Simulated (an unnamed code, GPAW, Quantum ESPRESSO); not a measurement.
# Monolayer T-TiI2: surface electronic structure, part 2 of 7

Aim: the bands that angle-resolved photoemission would see on monolayer T-TiI2, and the vacuum level. Spin–orbit coupling is left out of the bands unless a step names it.

unnamed code, Quantum ESPRESSO 7.5 and GPAW 26.7.0; DFT, LDA, plane-wave PAW, default files, scalar-relativistic (the session's first sound run).

So far, work function, upper face (eV): step 3 (relaxation) 3.72.

## (4) Bands by layer

The main run: bands along the zone's path, the projected DOS and the planar potential.

input.yaml

```yaml
crystal:
  lattice:
    - [3.8604399047, -3.0e-10, 0.0]
    - [-1.9302199521, 3.3432390274, 0.0]
    - [0.0, 0.0, 18.5265057851]
  atoms:
    - { symbol: I, position: [0.3333333333, 0.6666666667, 0.5897230529] }
    - { symbol: Ti, position: [0.0, 0.0, 0.5] }
    - { symbol: I, position: [0.6666666667, 0.3333333333, 0.4102769471] }
kpoints:
  mp_grid: { grid: [12, 12, 1] }
scf:
  occupations: { method: fermi_dirac, width: 0.05 }
  n_extra_bands: 8
hamiltonian:
  xc: lda
  pseudopotentials: { kind: paw }
output:
  forces: true
  write_potential: true
  volumetric_format: []
  efg: { contact_densities: true }
  dos:
    projected: true
    de: 0.05
    e_range: [-30, 12]
    method: { smearing: { sigma: 0.15, scheme: gaussian } }
  eigenstates:
    kpoints:
      - [0.33333333, 0.33333333, 0.0]
      - [0.31666667, 0.31666667, 0.0]
      - [0.3, 0.3, 0.0]
      - [0.28333333, 0.28333333, 0.0]
      - [0.26666667, 0.26666667, 0.0]
      - [0.25, 0.25, 0.0]
      # [... 40 more points ...]
      - [0.36666667, 0.26666667, 0.0]
      - [0.35, 0.3, 0.0]
    e_range: [-8.0, 4.0]
    unfold:
      supercell_matrix: [[1, 0, 0], [0, 1, 0], [0, 0, 1]]
      layers:
        axis: 3
        edges: [0.194371, 0.432708, 0.467614, 0.532386, 0.567292, 0.805629]
```

The run is started by

```
$ dft run input.yaml --threads 4 --pin off --max-ram 12288MiB --backend cpu --events-out ev --progress --plain --runs-dir out
```

Numbers of over 12 decimals in the logs are rounded to 6 here.

Output:

```text
[...]
Crystal: 3 atoms, lattice volume = 239.110 Å³
Basis set: ecut = 420 eV, 4693 PW (Γ)
Bands: 31, of which v1, the nominal top of the filled ones, is band 23 counted from 1 (22 counted from 0)
Symmetry: 12 space group operations
[...]
k-points: 19 of 144
[...]
SCF iter   1: F=—  HF=-17163.901182 eV  |F-HF|=—  |Δ(HF+E_count)|=         —  Δρ=3.23e-3  dr2=6.00e-2  ethr=1.77e-3  ⟨swp⟩=10.9  Hψ=3553  notcnv=0
[...]
SCF iter   7: F=-17163.887756 eV  HF=-17163.887756 eV  |F-HF|=3.13e-8  |Δ(HF+E_count)|=   2.83e-7  Δρ=5.17e-6  dr2=8.04e-8  ethr=2.17e-10  ⟨swp⟩=16.6  Hψ=4772  notcnv=0
SCF 1 converged in 7 iterations: F = -17163.887756 eV  dr2 = 8.04e-8
[...]
SCF converged after 7 iterations
Free energy (F): -17163.887756 eV
[...]
Internal energy: -17163.863151 eV  (E = F + TS)
E sigma→0 (E₀):  -17163.875454 eV
Entropy (-TS):   -0.024605 eV (-8.202 meV/atom)
Fermi energy:    1.342051 eV
[...]
--- Forces (eV/Å), atoms counted from 1 ---
  atom   1  I      0.00000000     0.00000000     0.09356701
  atom   2  Ti    -0.00000000    -0.00000000     0.00000000
  atom   3  I     -0.00000000    -0.00000000    -0.09356701
  max |Σ_I F_I| component: 2.31e-18 eV/Å
[...]
atom   1  I  V_zz =    -2.549650   η = 0.0000   by run symmetry: allowed
            electrostatic potential = -8879.788183 V   contact ρ = 1597651.944204 e/Å³
  atom   2  Ti V_zz =    -2.175011   η = 0.0000   by run symmetry: allowed
            electrostatic potential = -2518.239682 V   contact ρ = 56411.730510 e/Å³
  atom   3  I  V_zz =    -2.549650   η = 0.0000   by run symmetry: allowed
            electrostatic potential = -8879.788183 V   contact ρ = 1597651.944204 e/Å³
--- Band table (eV; the first three rows and the last of 19) ---
  k-point 0: bands = [... 19 lower, -2.3341, -0.8790, -0.8790, 1.1425, 1.1425, 1.2615, 2.9541, 2.9541, ... 4 higher]
  k-point 1: bands = [... 19 lower, -2.0676, -1.3537, -1.0304, 1.1313, 1.2712, 1.3837, 2.6997, 2.9105, ... 4 higher]
  k-point 2: bands = [... 19 lower, -2.3129, -1.9858, -1.3622, 0.9989, 1.5227, 1.6213, 2.4339, 2.8473, ... 4 higher]
  k-point 18: bands = [... 19 lower, -3.4529, -2.8296, -2.8296, 1.6349, 1.7836, 1.7836, 2.7960, 2.7960, ... 4 higher]
```

Run time: 5.7 s. Hardware: 4 threads of Intel Xeon Platinum 8488C (Sapphire Rapids), shared host; peak memory 0.7 GiB; 20 s of CPU time.

This step gave:

| Quantity | Value |
| --- | --- |
| free energy | -17163.8878 eV |
| energy at zero smearing | -17163.8755 eV |
| share of occupied states in no projected shell | 0.0128 of the occupied states in the window |
| DOS at the Fermi level | 3.056 states/eV/cell |

A(k,E), total over k along the path and E. Zero: Fermi level.

Values in eV⁻¹, 12 rows by 16 columns, each cell a mean:
```
2.04 1.54 1.53 1.96 2.02 2.02 1.92 1.98 1.92 1.97 2.04 1.55 1.30 1.49 1.68 2.06
2.76 2.30 1.85 1.69 1.55 0.96 0.54 0.69 1.58 2.18 2.10 2.00 1.95 2.02 2.23 2.70
0.75 1.25 1.75 1.96 2.12 2.63 2.95 2.84 2.09 1.21 0.64 0.40 0.36 0.73 1.17 0.80
0.12 0.13 0.16 0.19 0.23 0.28 0.35 0.32 0.29 0.46 0.83 0.99 1.01 0.66 0.18 0.12
0.07 0.08 0.09 0.11 0.16 0.33 0.92 0.55 0.21 0.15 0.14 0.14 0.14 0.11 0.08 0.07
0.09 0.10 0.13 0.25 0.87 1.73 1.59 1.85 1.30 0.72 0.28 0.19 0.17 0.13 0.10 0.09
0.27 0.38 1.01 2.07 2.50 2.40 2.29 2.19 2.62 2.30 2.27 1.65 1.41 0.78 0.31 0.27
2.25 2.65 2.45 1.73 1.60 1.43 1.20 1.39 1.37 1.41 1.24 2.23 2.89 3.50 3.03 2.27
1.67 1.78 1.54 1.74 1.05 0.29 0.16 0.20 0.68 1.46 1.40 0.87 0.45 0.52 1.46 1.69
2.70 2.01 1.95 1.38 1.07 0.86 0.66 0.75 0.99 1.24 1.81 1.30 1.10 1.14 1.47 2.64
0.30 0.37 0.21 0.13 0.16 0.34 0.53 0.44 0.22 0.14 0.27 0.98 1.16 1.14 0.89 0.33
0.08 0.07 0.06 0.05 0.05 0.05 0.06 0.05 0.05 0.05 0.06 0.10 0.15 0.13 0.09 0.08
```
Columns: k along the path (Å⁻¹) from 0 to 2.57; rows upwards: E (eV) from -7.7 to 1.71.

A(k,E), top over k along the path and E. Zero: Fermi level.

Ten even steps from '0' (0.01 eV⁻¹) to '9' (1.29 eV⁻¹), each cell a mean:
```
210001111233433221222211111112
011111122210001221100000000110
000000110000000001110000000000
111111111110001111000000000011
000011111112221110000000000000
000000000000000000110000010000
000000000000000000000000000000
000000000000000000000000000000
000000000001320000000000000000
000000000147775210000000000000
000000013442114343100000000000
000001355642124645543211100000
001246656546865565666655521100
555565444233233233223567898665
457752332210001223312333447654
434433332000000023333100001444
553234420000000002432100001255
765553222211001222244433334457
122210000122222100002322223321
000000000000000000000133321000
000000000000000000000000000000
000000000000000000000000000000
```
Columns: k along the path (Å⁻¹) from 0 to 2.57; rows upwards: E (eV) from -7.7 to 1.71.

A(k,E), middle over k along the path and E. Zero: Fermi level.

Ten even steps from '_' (0.01 eV⁻¹) to '@' (2.56 eV⁻¹), each cell a mean:
```
**++--::::------::--++******++==----==****==----====--==++**
----========++++++==--......::========::::::::::::----==----
********++++++==::....______....::--++**##%%%%%%%%%%%%%%##**
@@@@%%##++======++++==::::::==**##**++==--::::::::::--==##@@
....::--==++******##%%@@@@@@%%**--::....__________..::--::..
____________............::......::------::::....::--..______
______________________________________......::::..__________
____________________________________________________________
____________________________________________________________
____________________________________________________________
____________________________________________________________
__________________..__________..____________________________
__________............::--::::....................__________
::::..........______..........__________....::::::::::::::::
__........________..__________..__________................__
______............________________..__....__________________
....______......____________________....________________....
....................__________............______________....
____________________..........______________________________
____________________________________________________________
____________________________________________________________
____________________________________________________________
```
Columns: k along the path (Å⁻¹) from 0 to 2.57; rows upwards: E (eV) from -7.7 to 1.71.

Peaks of A(k,E) at the labelled points: for each region the eleven nearest the zero at most, each over 6 % of that point's highest, and the highest may be left out; weight and spread sum the levels within three half widths or 0.3 eV, so near peaks share levels. Peaks of the spectral function, the first 40 of 51 rows:

```
point  weight on  E (eV)  A (1/eV)  weight near the peak  rms spread of levels (eV)
    K      total   -5.62     5.075                     3                      0.101
    K      total    -4.8     2.547                     1                          0
    K      total   -4.18     4.425                     2                          0
    K      total    0.42     5.495                     3                       0.07
    K      total    1.46     4.378                     2                          0
    K        top   -5.62     1.531                 0.915                      0.102
    K        top    -4.8     0.929                 0.381                          0
    K        top   -4.18     1.217                 0.544                          0
    K        top    0.42     0.301                 0.153                      0.063
    K        top    1.46     0.434                   0.2                          0
    K     middle    -5.6     0.715                 0.391                      0.091
    K     middle   -4.18     0.987                 0.457                          0
    K     middle    0.42     4.015                 2.185                      0.069
    K     middle    1.46     2.776                 1.266                          0
    Γ      total   -6.16     2.159                     1                          0
    Γ      total   -3.68     6.348                     3                      0.016
    Γ      total   -2.22      4.36                     2                          0
    Γ      total   -0.18      5.73                     3                      0.056
    Γ      total    1.62     4.393                     2                          0
    Γ        top   -6.16     0.536                 0.248                          0
    Γ        top   -3.68     1.617                 0.765                      0.017
    Γ        top   -2.22      1.59                 0.739                          0
    Γ        top   -0.12     0.393                 0.199                      0.058
    Γ        top    1.62      0.78                 0.349                          0
    Γ     middle   -6.16     0.688                  0.32                          0
    Γ     middle   -3.68     1.421                 0.668                      0.013
    Γ     middle   -0.18     3.599                 1.851                      0.052
    Γ     middle    1.62     2.431                 1.131                          0
    M      total   -5.92     2.277                     1                          0
    M      total   -4.24     3.953                     3                      0.174
    M      total   -3.92     3.167                     4                      0.307
    M      total   -3.54     2.612                     2                      0.193
    M      total   -0.88     2.198                     1                          0
    M      total    0.62     2.913                     2                      0.115
    M      total     0.8     2.932                     2                      0.115
    M      total    1.74     2.896                     2                      0.123
    M        top    -6.6     0.684                 0.303                          0
    M        top   -5.92     0.764                 0.339                          0
    M        top   -4.22     1.116                 0.842                      0.173
    M        top   -3.92     0.918                 1.176                      0.312
```

The DOS has structure finer than the step of the table below, so its rows give means over 1 eV, whole bins alone (the curve runs from -17.0 to 3.48 eV). Peaks (eV: height): total -14.2: 7.38, -5.7: 5.36, -3.8: 5.91, 0.6: 6.06; I 5p -5.7: 4.52, -3.8: 4.81, 1.5: 1.07; Ti 3d -3.8: 0.993, 0.6: 5.58, 1.3: 3.35; Ti 4s -14.9: 0.215, -5.7: 0.330, 0.7: 0.112, 3.1: 0.423; Ti 4p* 1.3: 0.320.

* holds the states left over by the projection beside any projected weight of its own. Table of DOS by E, zero at the Fermi level; means over each step; values in states/eV/cell:

```
E (eV)   total    I 5p    Ti 3d    Ti 4s   Ti 4p*     I 5s
   -16  2.7e-4       0        0   6.7e-5        0   2.0e-4
   -15    1.00  0.0106  0.00462    0.142  0.00227    0.844
   -14    3.00  0.0207   0.0875   0.0521  0.00738     2.82
   -13       0       0        0        0        0        0
   -12       0       0        0        0        0        0
   -11       0       0        0        0        0        0
   -10       0       0        0        0        0        0
    -9       0       0        0        0        0        0
    -8       0       0        0        0        0        0
    -7   0.153   0.113   0.0126   0.0250   8.9e-4  0.00132
    -6    2.98    2.42    0.181    0.266   0.0375   0.0717
    -5    2.27    1.94    0.260   0.0267   0.0362   0.0106
    -4    5.04    4.19    0.734   0.0276   0.0568   0.0309
    -3    1.45    1.32   0.0992  0.00504   0.0207  0.00515
    -2   0.115   0.109  0.00424   9.2e-5  0.00115   7.3e-5
    -1   0.640  0.0454    0.545  0.00483   0.0423  0.00209
     0    3.35   0.272     2.94   0.0116    0.128  0.00306
     1    4.10   0.521     3.35   0.0380    0.167   0.0296
     2    1.91   0.415     1.32   0.0248    0.107   0.0407
```

Sums over each group's atoms; a table of it gives point samples, which can step over narrow peaks. The DOS of the group by E, zero at the Fermi level; values in states/eV:

```
E (eV)  layer 2: Ti 3d  layer 1: I 5p  layer 3: I 5p  layer 2: Ti 4s  layer 1: I 5s  layer 3: I 5s
   -16               0              0              0               0              0              0
   -15          5.9e-4        0.00435        0.00435           0.201          0.375          0.375
   -14           0.110        0.00730        0.00730          0.0215           1.47           1.47
   -13               0              0              0               0              0              0
   -12               0              0              0               0              0              0
   -11               0              0              0               0              0              0
   -10               0              0              0               0              0              0
    -9               0              0              0               0              0              0
    -8               0              0              0               0              0              0
    -7          1.1e-4         4.7e-4         4.7e-4          2.2e-4         3.8e-6         3.8e-6
    -6           0.172           1.20           1.20           0.314         0.0406         0.0406
    -5           0.215          0.714          0.714          0.0160        0.00144        0.00144
    -4           0.929           2.31           2.31          0.0196         0.0167         0.0167
    -3          0.0828          0.365          0.365         0.00107         5.2e-4         5.2e-4
    -2          4.1e-4         0.0151         0.0151               0              0              0
    -1           0.223        0.00769        0.00769         0.00259         5.8e-4         5.8e-4
     0            2.72          0.143          0.143         0.00772         8.9e-4         8.9e-4
     1            1.79          0.167          0.167          0.0189         0.0136         0.0136
     2            1.17          0.171          0.171          0.0444         0.0232         0.0232
     3          0.0740         0.0625         0.0625           0.356         0.0194         0.0194
```

This run's widths, added to any smearing of the DOS itself: Gaussian 0.1 eV, Lorentzian 0.2 eV plus 0.05 an eV of depth. Intensity against binding energy, zero at the Fermi level; values in % of the maximum within 13 eV:

```
binding energy (eV)  21.2 eV  100 eV  1486.7 eV  5414.7 eV  9251.7 eV
                 -1     1.56    1.98      0.889      0.830      0.861
                  0     34.0    60.0       7.45       4.27       4.14
                  1     12.0    19.4       3.85       2.89       2.89
                  2     6.06    3.01       6.00       6.02       6.06
                  3     29.7    10.3       31.4       31.6       31.6
                  4     99.1    43.9       99.3       99.3       99.4
                  5     48.1    18.2       50.5       50.8       50.9
                  6     47.8    14.5       55.3       56.4       57.2
                  7     7.02    2.48       8.17       8.39       8.60
                  8     2.08   0.851       2.71       2.92       3.14
                  9     1.08   0.545       1.79       2.07       2.36
                 10    0.677   0.470       1.67       2.08       2.52
                 11    0.468   0.534       2.10       2.79       3.52
                 12        -   0.848       3.63       5.02       6.51
                 13        -    2.25       10.1       14.2       18.7
                 14        -    12.9       58.5       83.3        110
                 15        -    6.58       32.1       45.4       59.7
                 16        -    1.47       6.97       9.84       12.9
                 17        -   0.594       2.72       3.81       4.98
```

Maxima picked by a test of local sharpness, so broad peaks and shoulders can be missing; peaks within 0.45 eV of a curve's cut are left out. Valence peaks, by row:

```
photon energy (eV)  binding energy (eV)  height (% of the maximum within 13 eV)  main shell  its share (%)
              21.2                  5.7                                   59.19        I 5p          90.94
              21.2                  3.9                                     100        I 5p          82.29
              21.2                  0.2                                   56.14       Ti 3d          91.78
               100                14.25                                   15.19        I 5s          78.95
               100                  5.7                                   17.58       Ti 3d          56.66
               100                 3.95                                   44.53       Ti 3d          76.48
               100                  0.2                                     100       Ti 3d          99.26
              1487                14.25                                   70.05        I 5s          98.04
              1487                 5.75                                   67.93        I 5p          93.17
              1487                  3.9                                     100        I 5p          96.68
              1487                 0.25                                   11.65       Ti 3d          49.91
              5415                14.25                                   99.73        I 5s          98.83
              5415                 5.75                                   69.23        I 5p          92.81
              5415                  3.9                                     100        I 5p          98.15
              5415                 0.25                                   6.313        I 5p          85.97
              9252                14.25                                   131.4        I 5s          99.11
              9252                 5.75                                   70.12        I 5p          91.28
              9252                 3.95                                     100        I 5p          97.71
              9252                 0.25                                   6.093        I 5p          88.73
```

From the Fermi level. Table of planar mean, electrostatic potential by z:

```
z (Å)  planar mean, electrostatic potential (eV)
    0                                       3.72
    1                                       3.72
    2                                       3.72
    3                                       3.72
    4                                       3.72
    5                                       3.70
    6                                       3.17
    7                                      -3.21
    8                                      -4.75
    9                                      -6.96
   10                                      -5.20
   11                                      -3.47
   12                                       1.12
   13                                       3.59
   14                                       3.72
   15                                       3.72
   16                                       3.72
   17                                       3.72
   18                                       3.72
```

The intensity, Ti L-alpha has structure finer than the step of the table below, so its rows give means over 1 eV, whole bins alone (the curve runs from -17.0 to 1.38 eV). Peaks (eV: height): -3.9: 36.4, -0.2: 99.1.

Shapes are the site's partial DOS without matrix elements, which overweights lines from ligand s bands. Table of intensity, Ti L-alpha by emission energy less the core level's binding energy, zero at the Fermi level; means over each step:

emission energy less the core level's binding energy (eV), intensity, Ti L-alpha (% of the unpolarised maximum) and a bar:
```
      -16        0.3 
      -15        1.2 #
      -14        2.5 #
      -13        0.7 
      -12        0.3 
      -11        0.2 
      -10        0.3 
       -9        0.4 
       -8        0.6 
       -7        2.2 #
       -6        8.7 ####
       -5       15.9 ########
       -4       31.4 ################
       -3        9.9 #####
       -2        3.4 ##
       -1       32.3 #################
        0       57.6 ##############################
```

[end of part 2 of 7]

[Logs are printed without paths, hosts, clocks, repeated set-up lines and the standing remarks that a program may print on its own settings, such as how far it seeks lower states.]

[Hosts, paths, dates, database ids (printed as entryN), source tags and the programs' standing remarks are cut or masked in the printed files.]

[Maps of the electrostatic potential energy from the unnamed code leave out the sawtooth potential of an applied field or a dipole correction, so their vacuum need not be flat; work functions include it.]
